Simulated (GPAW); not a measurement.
Consider NaTiS2 (R3m).

```xyz
4
Lattice="1.7564 1.0141 6.7902 -1.7564 1.0141 6.7902 0.0000 -2.0282 6.7902" Properties=species:S:1:pos:R:3 pbc="T T T"
Ti    0.0000    0.0000    0.0458
S     0.0000    0.0000   12.1928
S     0.0000    0.0000    8.2630
Na    0.0000    0.0000   16.9806
```

Absorber: atom 3, with 3 Ti at 2.48 Å and 3 Na at 2.80 Å (distorted octahedral, site symmetry 3m). Method: GPAW, LDA, excited-electron core hole (neutral cell), 12-atom cell with 6.1 Å between holes, 4×4×3 k points, dipole transitions, Gaussian full width 0.9 eV up to 4 eV, rising linearly to 3.5 eV at 25 eV.

**Question.** Predict the near-edge structure at the S K edge.

Main maxima up to 24 eV above the zero (height): 2.0 eV (1.28), 3.7 eV (0.94), 8.3 eV (1.76), 15.0 eV (0.97) and 19.9 eV (0.88). A K edge sees empty p states; the first features are S p mixed into the empty d states of the Ti neighbours, and the broad ones above probably into the cations' higher empty bands. The total-energy difference is 2473.69 eV. One term is added: -16.82 eV, since the hole is spin-paired here and a spin-polarised one costs that much less in the free atom (computed apart). The photon energy is then 2456.87 eV. The functional leaves an error in such absolute values: in the free atom LDA prices this hole 9.1 eV below PBE (computed apart), and PBE is itself good to a few eV.

The S K spectrum (energy from the lowest empty level; intensity scaled to a mean of 1 over the first 20 eV; polarised curves are means over the symmetry-equivalent atoms):

| E (eV) | isotropic | ε ⊥ c | ε ∥ c |
| --- | --- | --- | --- |
| -2.00 | 0.00 | 0.00 | 0.00 |
| -1.25 | 0.00 | 0.00 | 0.00 |
| -0.50 | 0.09 | 0.10 | 0.06 |
| 0.25 | 0.62 | 0.70 | 0.47 |
| 1.00 | 0.73 | 0.83 | 0.55 |
| 1.75 | 1.17 | 1.42 | 0.67 |
| 2.50 | 0.90 | 0.85 | 0.98 |
| 3.25 | 0.72 | 0.37 | 1.43 |
| 4.00 | 0.85 | 0.51 | 1.53 |
| 4.75 | 0.56 | 0.52 | 0.64 |
| 5.50 | 0.91 | 0.90 | 0.91 |
| 6.25 | 1.31 | 1.32 | 1.30 |
| 7.00 | 1.55 | 1.60 | 1.45 |
| 7.75 | 1.66 | 1.77 | 1.44 |
| 8.50 | 1.74 | 1.86 | 1.51 |
| 9.25 | 1.40 | 1.50 | 1.21 |
| 10.00 | 1.08 | 1.14 | 0.94 |
| 10.75 | 0.93 | 0.92 | 0.94 |
| 11.50 | 0.87 | 0.80 | 0.99 |
| 12.25 | 0.89 | 0.81 | 1.05 |
| 13.00 | 0.92 | 0.83 | 1.09 |
| 13.75 | 0.93 | 0.83 | 1.11 |
| 14.50 | 0.96 | 0.89 | 1.10 |
| 15.25 | 0.96 | 0.94 | 1.01 |
| 16.00 | 0.92 | 0.94 | 0.88 |
| 16.75 | 0.86 | 0.91 | 0.77 |
| 17.50 | 0.84 | 0.90 | 0.71 |
| 18.25 | 0.84 | 0.91 | 0.71 |
| 19.00 | 0.86 | 0.91 | 0.75 |
| 19.75 | 0.88 | 0.91 | 0.81 |
| 20.50 | 0.87 | 0.88 | 0.84 |
| 21.25 | 0.83 | 0.82 | 0.85 |
| 22.00 | 0.78 | 0.75 | 0.85 |
| 22.75 | 0.75 | 0.71 | 0.84 |
| 23.50 | 0.74 | 0.71 | 0.81 |
| 24.25 | 0.75 | 0.73 | 0.78 |
| 25.00 | 0.77 | 0.77 | 0.76 |
| 25.75 | 0.78 | 0.80 | 0.75 |
| 26.50 | 0.78 | 0.81 | 0.74 |
| 27.25 | 0.78 | 0.80 | 0.75 |
| 28.00 | 0.77 | 0.78 | 0.77 |
| 28.75 | 0.77 | 0.76 | 0.80 |
| 29.50 | 0.77 | 0.74 | 0.84 |
| 30.25 | 0.80 | 0.75 | 0.88 |
| 31.00 | 0.85 | 0.81 | 0.93 |
| 31.75 | 0.94 | 0.92 | 0.98 |

The primitive cell holds an odd number of electrons, so a spin-paired run has to come out metallic; that is right for a metal, but some such compounds are magnetic or distorted insulators. The crystal has 2 inequivalent S sites and not all are shown here, while a measurement adds them all. The holes are only 6.1 Å apart, so the shape is probably not converged with cell size; no larger cell was run here. The mesh is coarse (0.31 Å⁻¹ between points), so small maxima may be mesh ripples. The structure is a computed Materials Project entry and may be a hypothetical form.

Run times and hardware (GPAW, LDA, NaTiS2, cutoff 500 eV), all on 4 MPI ranks of AMD EPYC 7R13 (Zen 3), shared host:

| run | atoms | k-mesh | spectrum's k-mesh | empty bands | core hole | wall time |
| --- | --- | --- | --- | --- | --- | --- |
| SCF | 4 | 8×8×8 | – | – | – | 2.1 min |
| core-level spectrum | 12 | 3×3×3 | 4×4×3 | 147 | XCH | 3.4 min |

[Banner, clock and machine lines of the logs are left out without a mark of their own.]

[Logs are printed without paths, hosts, clocks, repeated set-up lines and the standing remarks that a program may print on its own settings, such as how far it seeks lower states.]

[Hosts, paths, dates, database ids (printed as entryN), source tags and the programs' standing remarks are cut or masked in the printed files.]

[Lists of maxima count a maximum above −3 eV only where it reaches 4 % of the highest in the window and stands out from its surroundings by 2 % of it (1.5 % where it reaches 55 %); shoulders and weaker maxima are passed over, and of the rest the first, up to two pre-edge ones and the few strongest are named.]
